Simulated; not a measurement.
# CaO (Fm-3m): B_Ca, q = 0

One charge state (0) of a substitutional impurity in CaO (Fm-3m), run in a cell of 54 host atoms with 1 Ca taken out and 1 B put in.

Program: an electronic-structure code. Level of theory: plane-wave PAW DFT, r2SCAN; relaxation and single points of a defect supercell. Results are calculated unless marked as measured.

**1. Set-up**

The cell holds 54 atoms: 26 Ca, 27 O and 1 B. Its edges and angles: a = 10.173 Å, b = 10.173 Å, c = 10.173 Å, α = 60.0°, β = 60.0°, γ = 60.0°. It derives from CaO (space group Fm-3m). Nearest the centre at fractional (0.667, 0.667, 0.333): B51 at 0.00 Å, O28 at 2.40 Å, O44 at 2.40 Å, O32 at 2.40 Å, O34 at 2.40 Å, O46 at 2.40 Å, O50 at 2.40 Å, Ca21 at 3.39 Å.

As a file:

```xyz
54
Lattice="0.0000 7.1931 7.1931 7.1931 0.0000 7.1931 7.1931 7.1931 0.0000" Properties=species:S:1:pos:R:3 pbc="T T T"
Ca    0.0000    0.0000    0.0000
O     2.3977    2.3977    2.3977
Ca    2.3977    2.3977    0.0000
O     4.7954    4.7954    2.3977
Ca    4.7954    4.7954    0.0000
O     7.1931    7.1931    2.3977
Ca    2.3977    0.0000    2.3977
O     4.7954    2.3977    4.7954
Ca    4.7954    2.3977    2.3977
O     7.1931    4.7954    4.7954
Ca    7.1931    4.7954    2.3977
O     9.5908    7.1931    4.7954
Ca    4.7954    0.0000    4.7954
O     7.1931    2.3977    7.1931
Ca    7.1931    2.3977    4.7954
O     9.5908    4.7954    7.1931
Ca    9.5908    4.7954    4.7954
O    11.9885    7.1931    7.1931
Ca    0.0000    2.3977    2.3977
O     2.3977    4.7954    4.7954
Ca    2.3977    4.7954    2.3977
O     4.7954    7.1931    4.7954
Ca    4.7954    7.1931    2.3977
O     7.1931    9.5908    4.7954
Ca    2.3977    2.3977    4.7954
O     4.7954    4.7954    7.1931
Ca    4.7954    4.7954    4.7954
O     7.1931    7.1931    7.1931
Ca    7.1931    7.1931    4.7954
O     9.5908    9.5908    7.1931
Ca    4.7954    2.3977    7.1931
O     7.1931    4.7954    9.5908
Ca    7.1931    4.7954    7.1931
O     9.5908    7.1931    9.5908
Ca    9.5908    7.1931    7.1931
O    11.9885    9.5908    9.5908
Ca    0.0000    4.7954    4.7954
O     2.3977    7.1931    7.1931
Ca    2.3977    7.1931    4.7954
O     4.7954    9.5908    7.1931
Ca    4.7954    9.5908    4.7954
O     7.1931   11.9885    7.1931
Ca    2.3977    4.7954    7.1931
O     4.7954    7.1931    9.5908
Ca    4.7954    7.1931    7.1931
O     7.1931    9.5908    9.5908
Ca    7.1931    9.5908    7.1931
O     9.5908   11.9885    9.5908
Ca    4.7954    4.7954    9.5908
O     7.1931    7.1931   11.9885
B     7.1931    7.1931    9.5908
O     9.5908    9.5908   11.9885
Ca    9.5908    9.5908    9.5908
O    11.9885   11.9885   11.9885
```

Screening for the image-charge correction: ε∞ = 3.85, ε0 = 16.67, computed on the host (DFPT, PBEsol, on the r2SCAN cell), and a cell off the functional's own equilibrium shifts the ionic part.

The cell's shortest repeat is 10.2 Å.

The total moment is held at 1 μB.

**2. Geometry, r2SCAN**

Each atom starts 0.05 Å or so off its site in a random direction: a symmetric start keeps its symmetry, and would miss off-centre moves and Jahn–Teller distortions. Forces are taken at one point at (¼, ¼, ¼). The electron count is odd, so at least one spin is unpaired; this run locks the moment at 1 μB.

The input, q0_M1.relax/input.yaml:

```yaml
crystal:
  lattice:
    - [0.0, 2.39769239, 2.39769239]
    - [2.39769239, 0.0, 2.39769239]
    - [2.39769239, 2.39769239, 0.0]
  atoms:
    - { symbol: Ca, position: [0.0, 0.0, 0.0] }
    - { symbol: O, position: [0.5, 0.5, 0.5] }
  supercell: [3, 3, 3]
  defects: [{ substitution: { at: 50, symbol: B } }]
basis:
  ecutwfc: 500
  xc_grid: 2
hamiltonian:
  xc: r2scan
  pseudopotentials: { kind: paw, paw: { folder: soft_1 } }
kpoints:
  mp_grid: { grid: [1, 1, 1], shift: [0.25, 0.25, 0.25] }
magnetization:
  spin_polarized: true
  initial_magnetization: 1
  spin_locking: { lock_magnetization: hard }
scf:
  occupations: { method: fixed }
  max_iter: 80
output:
  forces: true
  charged_corrections: { epsilon: 3.85, static_epsilon: 16.67 }
relax:
  f_tol: 0.02
  max_steps: 80
  random_displacement: { amplitude: 0.05, seed: 6535 }
checkpoint:
  write: "../q0_M1.relax.run"
  compress: false
  write_wavefunctions: true
  write_every: 100000
```

Launch:

```bash
$ dft run input.yaml --threads 4 --pin off --max-ram 7536MiB --backend cpu --events-out ev --progress --plain --runs-dir out
```

Numbers of over 12 decimals in the logs are rounded to 6 here.

What it wrote:

```text
[... repeated set-up lines and file paths are left out, and long positions are rounded to six places ...]
Warning: This run holds its total moment fixed (magnetization.spin_locking.lock_magnetization: hard) and mixes its density by anderson or broyden (scf.mixing.algorithm, typed or taken by auto). [...]
Engine: dft, aarch64-unknown-linux-gnu
Pseudopotentials: kind: paw
Pseudopotential: Ca, paw, valence charge 10, recommended cutoff 500 eV (meta_gga), soft_1/Ca.paw
Pseudopotential: O, paw, valence charge 6, recommended cutoff 500 eV (meta_gga), soft_1/O.paw
Pseudopotential: B, paw, valence charge 3, recommended cutoff 500 eV (meta_gga), soft_1/B.paw
Functional definition: r2SCAN
  parameter k0 = 0.174
  parameter k1 = 0.065
  parameter a1 = 4.9479
  exchange = r2scan_x(k0 = k0, k1 = k1, a1 = a1)
  correlation = r2scan_c
Crystal: 54 atoms, lattice volume = 744.345 Å³
Basis set: ecut = 500 eV, 18883 PW (Γ), exchange–correlation on 150×150×150 points (8 copies of the dense FFT grid, shifted against one another)
Bands: 267, of which v1, the nominal top of the filled ones, is band 213 counted from 1 (212 counted from 0)
Symmetry: 1 space group operations
k-points: 1
Non-local potential: Ca, projectors of the file, l = 0: 3, l = 1: 2, l = 2: 2
Non-local potential: O, projectors of the file, l = 0: 2, l = 1: 2, l = 2: 1
Non-local potential: B, projectors of the file, l = 0: 2, l = 1: 2, l = 2: 1
PAW form: soft (Blöchl's): semilocal exchange-correlation on the pseudo side does not see the compensation charge
PAW frozen core: Ca, regenerated for the run's functional (the file was generated under x = pbe(κ = 0.804, μ = 0.219515), c = pbe(β = 0.066725))
PAW frozen core: O, regenerated for the run's functional (the file was generated under x = pbe(κ = 0.804, μ = 0.219515), c = pbe(β = 0.066725))
PAW frozen core: B, regenerated for the run's functional (the file was generated under x = pbe(κ = 0.804, μ = 0.219515), c = pbe(β = 0.066725))
PAW one-centre angular grid: Ca, 302 points (default); XC on 160 Gauss nodes
PAW one-centre angular grid: O, 302 points (default); XC on 160 Gauss nodes
PAW one-centre angular grid: B, 302 points (default); XC on 223 of its mesh's 2233 points in the sphere
Initial density: superposition of atomic densities (chi_scale 0.1, normalization cell, long waves kept (reshape's long-wave potential 0.28 eV rms))
Starting moments: Σ|m| = 1 μB on 54 of 54 sites
Initial wavefunctions: pseudopotential atomic-orbital guess
Functional: x = r2scan, c = r2scan; τ floored in thin density (d = 2e-4 eV/Å³)
SCF iter   1: F=—  HF=-62975.183638 eV  |F-HF|=—  |Δ(HF+E_count)|=         —  Δρ=4.67e-2 (↑4.67e-2 ↓4.59e-2)  dr2=8.72e1  dr2_τ=3.72e-1  dr2_m=1.02e-2  M=1.000 μB ∫|m|=1.012 μB  β_m=1.20  ethr=3.10e-3  ⟨swp⟩=15.0  Hψ=3441  notcnv=0  defer=103
preconditioner: auto → Resta (q_TF=auto, 2.485 Å⁻¹)  ε∞=3.1  [insulator: Δε(μ)=0.028 eV  Ē_g=18.137 eV  n_scr=180 (ndim 8)  ℏωp=26.3 eV  f_vac=0.000  ε∞_Penn≈3.1]
spin=Collinear: Resta preconditioning applied to the charge; magnetization (m = ρ↑ − ρ↓) channel mixes plain (no charge-response kernel on spin).
SCF iter   2: F=—  HF=-62964.426380 eV  |F-HF|=—  |Δ(HF+E_count)|=    1.08e1  Δρ=2.06e-2 (↑1.87e-2 ↓2.06e-2)  dr2=1.47e1  dr2_τ=2.45e-1  dr2_m=1.23e-1  M=1.000 μB ∫|m|=1.107 μB  β_m=1.20  ethr=3.10e-3  ⟨swp⟩=5.0  Hψ=1236  notcnv=0  defer=102  κ⁻¹=1.0e0(r=1)
SCF iter   3: F=—  HF=-62963.415555 eV  |F-HF|=—  |Δ(HF+E_count)|=    1.01e0  Δρ=1.24e-2 (↑1.24e-2 ↓1.18e-2)  dr2=5.53e0  dr2_τ=5.55e-2  dr2_m=1.26e-2  M=1.000 μB ∫|m|=1.182 μB  β_m=1.20  ethr=3.10e-3  ⟨swp⟩=2.0  Hψ=742  notcnv=0  defer=100  κ⁻¹=4.1e-2(r=2)
SCF iter   4: F=—  HF=-62964.216718 eV  |F-HF|=—  |Δ(HF+E_count)|=   8.01e-1  Δρ=6.25e-3 (↑5.54e-3 ↓6.25e-3)  dr2=9.36e-1  dr2_τ=1.18e-2  dr2_m=1.29e-2  M=1.000 μB ∫|m|=1.130 μB  β_m=1.20  ethr=1.30e-3  ⟨swp⟩=6.0  Hψ=1052  notcnv=0  defer=102  κ⁻¹=1.1e-2(r=3)
SCF iter   5: F=—  HF=-62964.448118 eV  |F-HF|=—  |Δ(HF+E_count)|=   2.31e-1  Δρ=3.60e-3 (↑3.55e-3 ↓3.60e-3)  dr2=3.35e-1  dr2_τ=5.63e-3  dr2_m=3.04e-4  M=1.000 μB ∫|m|=1.123 μB  β_m=1.20  ethr=2.20e-4  ⟨swp⟩=2.5  Hψ=751  notcnv=0  defer=104  κ⁻¹=2.8e-3(r=4)
SCF iter   6: F=—  HF=-62964.513890 eV  |F-HF|=—  |Δ(HF+E_count)|=   6.58e-2  Δρ=1.77e-3 (↑1.77e-3 ↓1.59e-3)  dr2=5.67e-2  dr2_τ=1.17e-3  dr2_m=1.01e-3  M=1.000 μB ∫|m|=1.130 μB  β_m=1.20  ethr=7.88e-5  ⟨swp⟩=3.5  Hψ=690  notcnv=0  defer=105  κ⁻¹=6.4e-4(r=5)
SCF iter   7: F=—  HF=-62964.528333 eV  |F-HF|=—  |Δ(HF+E_count)|=   1.44e-2  Δρ=6.43e-4 (↑5.98e-4 ↓6.43e-4)  dr2=6.50e-3  dr2_τ=1.82e-4  dr2_m=1.27e-4  M=1.000 μB ∫|m|=1.138 μB  β_m=1.20  ethr=1.33e-5  ⟨swp⟩=4.0  Hψ=598  notcnv=0  defer=105  κ⁻¹=1.6e-4(r=6)
SCF iter   8: F=—  HF=-62964.533218 eV  |F-HF|=—  |Δ(HF+E_count)|=   4.89e-3  Δρ=3.04e-4 (↑3.04e-4 ↓3.03e-4)  dr2=1.60e-3  dr2_τ=4.34e-5  dr2_m=5.82e-6  M=1.000 μB ∫|m|=1.136 μB  β_m=1.20  ethr=1.53e-6  ⟨swp⟩=2.0  Hψ=670  notcnv=0  defer=105  κ⁻¹=1.0e-5(r=7)
SCF iter   9: F=—  HF=-62964.534378 eV  |F-HF|=—  |Δ(HF+E_count)|=   1.16e-3  Δρ=1.02e-4 (↑1.02e-4 ↓9.90e-5)  dr2=1.07e-4  dr2_τ=6.63e-6  dr2_m=4.04e-6  M=1.000 μB ∫|m|=1.134 μB  β_m=1.20  ethr=3.77e-7  ⟨swp⟩=2.0  Hψ=871  notcnv=0  defer=105  κ⁻¹=2.0e-6(r=8)
SCF iter  10: F=—  HF=-62964.534504 eV  |F-HF|=—  |Δ(HF+E_count)|=   1.25e-4  Δρ=6.11e-5 (↑6.10e-5 ↓6.11e-5)  dr2=3.98e-5  dr2_τ=2.26e-6  dr2_m=3.11e-7  M=1.000 μB ∫|m|=1.135 μB  β_m=1.20  ethr=2.53e-8  ⟨swp⟩=2.0  Hψ=629  notcnv=0  defer=105  κ⁻¹=2.0e-6(r=8)
SCF iter  11: F=—  HF=-62964.534542 eV  |F-HF|=—  |Δ(HF+E_count)|=   3.80e-5  Δρ=2.19e-5 (↑2.19e-5 ↓2.16e-5)  dr2=4.30e-6  dr2_τ=2.64e-7  dr2_m=3.87e-7  M=1.000 μB ∫|m|=1.135 μB  β_m=1.20  ethr=2.35e-9  ⟨swp⟩=2.0  Hψ=1586  notcnv=0  κ⁻¹=1.1e-6(r=8)
SCF iter  12: F=-62964.534547 eV  HF=-62964.534546 eV  |F-HF|=2.70e-7  |Δ(HF+E_count)|=   4.54e-6  Δρ=5.97e-6 (↑5.75e-6 ↓5.97e-6)  dr2=3.81e-7  dr2_τ=1.20e-8  dr2_m=4.37e-8  M=1.000 μB ∫|m|=1.135 μB  ethr=1.01e-9  ⟨swp⟩=3.0  Hψ=1046  notcnv=0
SCF 1 converged in 12 iterations: F = -62964.534547 eV  dr2 = 3.81e-7
  greatest PAW one-centre occupation: 0.995 electrons in one spin orbital (limit 2), on the Ca atom at site 18 (counted from 0), in its partial waves of l = 0
relax step   1: F+E_penalty+E_count = -62964.53454656 eV  Δ(F+E_penalty+E_count) = +0.000e0 eV  max|allowed force component| = 7.860e-1 eV/Å  Δτ_max = 0.0000 Å  (12 SCF iters, dr2 threshold 1.00e-5 eV, accepted)
[... the SCF cycles and remarks between the steps are left out from here to the last step ...]
[...]
relax step  11: F+E_penalty+E_count = -62969.18323683 eV  Δ(F+E_penalty+E_count) = -1.242e-1 eV  max|allowed force component| = 6.180e-2 eV/Å  Δτ_max = 0.0743 Å  (12 SCF iters, accepted)
SCF iter   1: F=—  HF=-62969.180563 eV  |F-HF|=—  |Δ(HF+E_count)|=         —  Δρ=2.63e-4 (↑2.63e-4 ↓2.47e-4)  dr2=1.31e-3  dr2_τ=4.58e-3  dr2_m=4.80e-5  M=1.000 μB ∫|m|=1.086 μB  β_m=1.20  ethr=2.65e-6  ⟨swp⟩=5.5  Hψ=1263  notcnv=0  defer=105
SCF iter   2: F=—  HF=-62969.183116 eV  |F-HF|=—  |Δ(HF+E_count)|=   2.55e-3  Δρ=1.59e-4 (↑1.59e-4 ↓1.57e-4)  dr2=5.88e-4  dr2_τ=1.11e-5  dr2_m=1.44e-6  M=1.000 μB ∫|m|=1.086 μB  β_m=1.20  ethr=3.08e-7  ⟨swp⟩=2.5  Hψ=998  notcnv=0  defer=105  κ⁻¹=1.0e0(r=1)
SCF iter   3: F=—  HF=-62969.183021 eV  |F-HF|=—  |Δ(HF+E_count)|=   9.51e-5  Δρ=9.25e-5 (↑9.07e-5 ↓9.25e-5)  dr2=1.87e-4  dr2_τ=3.45e-6  dr2_m=3.83e-7  M=1.000 μB ∫|m|=1.086 μB  β_m=1.20  ethr=1.38e-7  ⟨swp⟩=2.5  Hψ=737  notcnv=0  defer=103  κ⁻¹=2.7e-2(r=2)
SCF iter   4: F=—  HF=-62969.183025 eV  |F-HF|=—  |Δ(HF+E_count)|=   4.59e-6  Δρ=3.39e-5 (↑3.39e-5 ↓3.27e-5)  dr2=2.25e-5  dr2_τ=5.12e-7  dr2_m=3.13e-7  M=1.000 μB ∫|m|=1.086 μB  β_m=1.20  ethr=4.40e-8  ⟨swp⟩=2.5  Hψ=799  notcnv=0  defer=96  κ⁻¹=1.8e-3(r=3)
SCF iter   5: F=—  HF=-62969.184488 eV  |F-HF|=—  |Δ(HF+E_count)|=   1.46e-3  Δρ=1.66e-5 (↑1.60e-5 ↓1.66e-5)  dr2=6.49e-6  dr2_τ=1.30e-7  dr2_m=3.39e-8  M=1.000 μB ∫|m|=1.086 μB  β_m=1.20  ethr=5.30e-9  ⟨swp⟩=2.5  Hψ=655  notcnv=0  defer=96  κ⁻¹=5.2e-4(r=4)
SCF iter   6: F=—  HF=-62969.184489 eV  |F-HF|=—  |Δ(HF+E_count)|=   9.58e-7  Δρ=6.76e-6 (↑6.22e-6 ↓6.76e-6)  dr2=9.68e-7  dr2_τ=2.44e-8  dr2_m=2.91e-8  M=1.000 μB ∫|m|=1.086 μB  β_m=1.20  ethr=1.53e-9  ⟨swp⟩=2.5  Hψ=656  notcnv=0  defer=96  κ⁻¹=1.1e-4(r=5)
SCF iter   7: F=—  HF=-62969.184489 eV  |F-HF|=—  |Δ(HF+E_count)|=   3.04e-7  Δρ=3.88e-6 (↑3.84e-6 ↓3.88e-6)  dr2=3.20e-7  dr2_τ=8.17e-9  dr2_m=2.05e-9  M=1.000 μB ∫|m|=1.086 μB  β_m=1.20  ethr=2.28e-10  ⟨swp⟩=2.5  Hψ=656  notcnv=0  defer=96  κ⁻¹=3.2e-5(r=6)
SCF iter   8: F=—  HF=-62969.184489 eV  |F-HF|=—  |Δ(HF+E_count)|=   1.04e-7  Δρ=1.85e-6 (↑1.85e-6 ↓1.82e-6)  dr2=4.18e-8  dr2_τ=1.61e-9  dr2_m=6.38e-10  M=1.000 μB ∫|m|=1.086 μB  β_m=1.20  ethr=2.35e-11  ⟨swp⟩=2.0  Hψ=1644  notcnv=0  κ⁻¹=4.9e-6(r=7)
SCF iter   9: F=-62969.184489 eV  HF=-62969.184489 eV  |F-HF|=5.55e-9  |Δ(HF+E_count)|=   2.64e-8  Δρ=9.25e-7 (↑9.25e-7 ↓8.96e-7)  dr2=1.14e-8  dr2_τ=3.75e-10  dr2_m=6.56e-11  M=1.000 μB ∫|m|=1.086 μB  ethr=9.84e-12  ⟨swp⟩=3.5  Hψ=1131  notcnv=0
SCF 12 converged in 9 iterations: F = -62969.184489 eV  dr2 = 1.14e-8
relax step  12: F+E_penalty+E_count = -62969.18448932 eV  Δ(F+E_penalty+E_count) = -1.252e-3 eV  max|allowed force component| = 1.876e-2 eV/Å  Δτ_max = 0.0081 Å  (9 SCF iters, accepted)
NSCF: frozen V_eff on 1 k-points
the band table was solved once a step of the walk had ended and its energy, with any forces and stress, was formed, with the checks that follow a solve (2478 applications of the Hamiltonian). They found nothing against the state; [...]
iter 1 solved again at ethr=2.69e-12 eV; its pass at ethr=3.10e-3 eV (dr2=1.14e-8 eV) is discarded
SCF iter   1: F=—  HF=-62969.184489 eV  |F-HF|=—  |Δ(HF+E_count)|=         —  Δρ=9.25e-7 (↑9.25e-7 ↓8.96e-7)  dr2=1.14e-8  dr2_τ=3.75e-10  dr2_m=6.58e-11  M=1.000 μB ∫|m|=1.086 μB  β_m=1.20  ethr=2.69e-12  ⟨swp⟩=3.0  Hψ=1915  notcnv=0
SCF iter   2: F=-62969.184489 eV  HF=-62969.184489 eV  |F-HF|=4.26e-9  |Δ(HF+E_count)|=   2.74e-9  Δρ=6.59e-7 (↑6.55e-7 ↓6.59e-7)  dr2=6.16e-9  dr2_τ=1.88e-10  dr2_m=4.08e-12  M=1.000 μB ∫|m|=1.086 μB  ethr=2.67e-12  ⟨swp⟩=2.5  Hψ=937  notcnv=0
SCF 13 converged in 2 iterations: F = -62969.184489 eV  dr2 = 6.16e-9
NSCF: frozen V_eff on 1 k-points
the band table was solved once a step of the walk had ended and its energy, with any forces and stress, was formed, with the checks that follow a solve (1766 applications of the Hamiltonian). They found nothing against the state; [...]
SCF converged after 2 iterations
Stability not checked: this state was not tested for a lower state beside it, because the mixer in use, unlike msr1, does not test its closes by its own steps (another_mixer; see scf.mixing.algorithm and scf.lower_state_search)
Magnetization: 1.0000 μB (213.0000 up, 212.0000 down)
Absolute magnetization: 1.0899 μB (∫|ρ↑−ρ↓|, with the PAW one-centre terms)
Spin contamination: 0.0059 ħ² per cell (⟨S²⟩ above its minimum at these occupations)
Per-site moments (μB) at R_I (Å): [(0.001379, 0.906204), (0.00227505, 0.958103), (0.000215786, 0.982054), [... 51 left out ...]
Free energy (F): -62969.184489 eV
Harris-Foulkes:  -62969.184489 eV  (|F-HF|=4.26e-9)
Internal energy: -62969.184489 eV  (E = F + TS)
E sigma→0 (E₀):  -62969.184489 eV
Fermi energy:    11.295508 (↑ 11.295508, ↓ 7.214334) eV
--- Per-component energies (eV) ---
  E_band       = -3040.770438
  E_kinetic    = 11313.218417
  E_local      = -24089.712344  (includes V_loc(G=0)·N_el)
  E_nonlocal   = 3733.854045
  E_hartree    = 8058.355185
  E_xc         = -5305.703957
  E_vxc        = -7553.722910  (∫ρ·V_xc dr)
  E_paw        = -27175.486000  (= ΣΔE_a)
  E_vpaw       = -3025.776399  (= ΣTr[D̂ρ^β])
  E_aug_tail   = 0.007242  (compensation charges beyond the density's cutoff)
  E_vtau       = 464.650701  (kinetic-family band-sum trace: ∫τ·v_τ [+ j·A + Jᵃ·Aᵃ] dr)
  E_ewald      = -29497.098922
  E_core_change = -6.618157  (= ΣΔE_core)
  E_smearing   = -0.000000  (= −TS)
  E_closure    = -0.000000  (closes the sum)
  Σ components = -62969.184489   (vs F -62969.184489, Δ=0.00e0)
--- Forces (eV/Å), atoms counted from 1 ---
  atom   1  Ca     0.00263930    -0.00411751    -0.00386978
  atom   2  O     -0.00191144    -0.01020102     0.00367087
  [... 25 atoms left out ...]
  atom  28  O      0.00774327    -0.00536460    -0.01604365
  [... 3 atoms left out ...]
  atom  32  O     -0.01229282     0.00159580    -0.01418649
  atom  33  Ca     0.00040504    -0.00293932     0.01679942
  atom  34  O     -0.00214155     0.01108857    -0.01417473
  atom  35  Ca     0.00299353     0.00006280     0.01801437
  [... 8 atoms left out ...]
  atom  44  O     -0.00148651    -0.01206227     0.00260498
  atom  45  Ca    -0.01176277     0.01308721    -0.00907224
  atom  46  O      0.01371478    -0.00095414     0.00218001
  [... 3 atoms left out ...]
  atom  50  O     -0.00949557     0.00802781     0.00406780
  atom  51  B     -0.00001409     0.00239339     0.00990526
  [... 3 atoms left out ...]
  max |Σ_I F_I| component: 7.62e-3 eV/Å
--- Band table (eV) ---
  k-point 0 ↑: bands = ["-32.1465", "-32.1158", "-32.1135", "-31.9560", [... 259 left out ...] "15.5204", "15.5369", "15.6060", "15.6110"]
  k-point 0 ↓: bands = ["-32.1367", "-32.1060", "-32.1036", "-31.9555", [... 259 left out ...] "15.5345", "15.5693", "15.6120", "15.6242"]
--- Relaxed structure (12 steps of the walk, 10 accepted, 0 SCFs on fresh bases) ---
  F+E_penalty+E_count = -62969.18448932 eV   max|allowed force component| = 1.876e-2 eV/Å
  atoms:
    - { symbol: Ca, position: [0.002400, 0.004477, -0.003756] }
    - { symbol: O, position: [0.162277, 0.170499, 0.164387] }
    [... 25 atoms left out ...]
    - { symbol: O, position: [0.552405, 0.512899, 0.467520] }
    [... 3 atoms left out ...]
    - { symbol: O, position: [0.483087, 0.851375, 0.149092] }
    - { symbol: Ca, position: [0.341546, 0.672389, 0.324741] }
    - { symbol: O, position: [0.482744, 0.851379, 0.516066] }
    - { symbol: Ca, position: [0.341452, 0.672213, 0.660821] }
    [... 8 atoms left out ...]
    - { symbol: O, position: [0.802056, 0.512440, 0.218137] }
    - { symbol: Ca, position: [0.668984, 0.322890, 0.335020] }
    - { symbol: O, position: [0.802555, 0.510835, 0.468224] }
    [... 3 atoms left out ...]
    - { symbol: O, position: [0.850133, 0.851331, 0.148735] }
    - { symbol: B, position: [0.702976, 0.560288, 0.368613] }
    [... 3 atoms left out ...]
```

Run time: 6.9 min. Hardware: 4 threads of Arm Neoverse V1, shared host; peak memory 3.2 GiB.

The steps of the relaxation:

```csv
step,energy less that of the first step (eV),largest force component (eV/Å)
1,0.0000,0.7860
2,0.1497,0.9916
3,-0.5987,0.3889
4,-0.7875,0.7348
5,-1.1996,1.4289
6,-2.1034,2.2730
7,-3.6352,1.9961
8,-4.2758,2.8379
9,-4.5245,1.5883
10,-4.4530,1.0484
11,-4.6487,0.0618
12,-4.6499,0.0188
```

Relaxation steps 2, 10 were tried and not accepted.

The atoms that moved most (Å, from the sites as typed, ahead of the random displacement, the mean shift of all atoms taken out):

```csv
atom,dx,dy,dz,length
B51,-0.504,0.512,-0.501,0.876
O28,-0.133,0.140,0.473,0.511
O44,0.468,0.142,-0.133,0.506
O46,-0.143,-0.453,-0.141,0.496
O34,0.253,-0.012,0.009,0.254
O50,0.008,-0.011,0.253,0.254
O32,0.011,-0.251,0.011,0.252
Ca39,-0.078,-0.008,-0.078,0.110
```

The largest force component ends at 0.0188 eV/Å, within the tolerance of 0.02 eV/Å. The energy fell by 4.65 eV, counted from the randomly displaced start.

Neighbours of B51 at the end:

```csv
atom,distance (Å)
O28,1.518
O44,1.519
O46,1.521
Ca9,2.796
Ca47,2.798
Ca45,2.801
O50,3.236
O34,3.238
O32,3.243
```

Among the atoms that came to bonding distance: O28–B51 1.52 Å (from 2.40); O44–B51 1.52 Å (from 2.40); O46–B51 1.52 Å (from 2.40).

[end of part 1 of 2]

[Logs are printed without paths, hosts, clocks, repeated set-up lines and the standing remarks that a program may print on its own settings, such as how far it seeks lower states.]

[Hosts, paths, dates, database ids (printed as entryN), source tags and the programs' standing remarks are cut or masked in the printed files.]

[A defect's name tells the site on which it was built; relaxed atoms can leave that site.]

[For some hosts the program warned that the k-mesh of the response run may be too coarse for force constants and the static dielectric constant; such warnings are not shown here.]
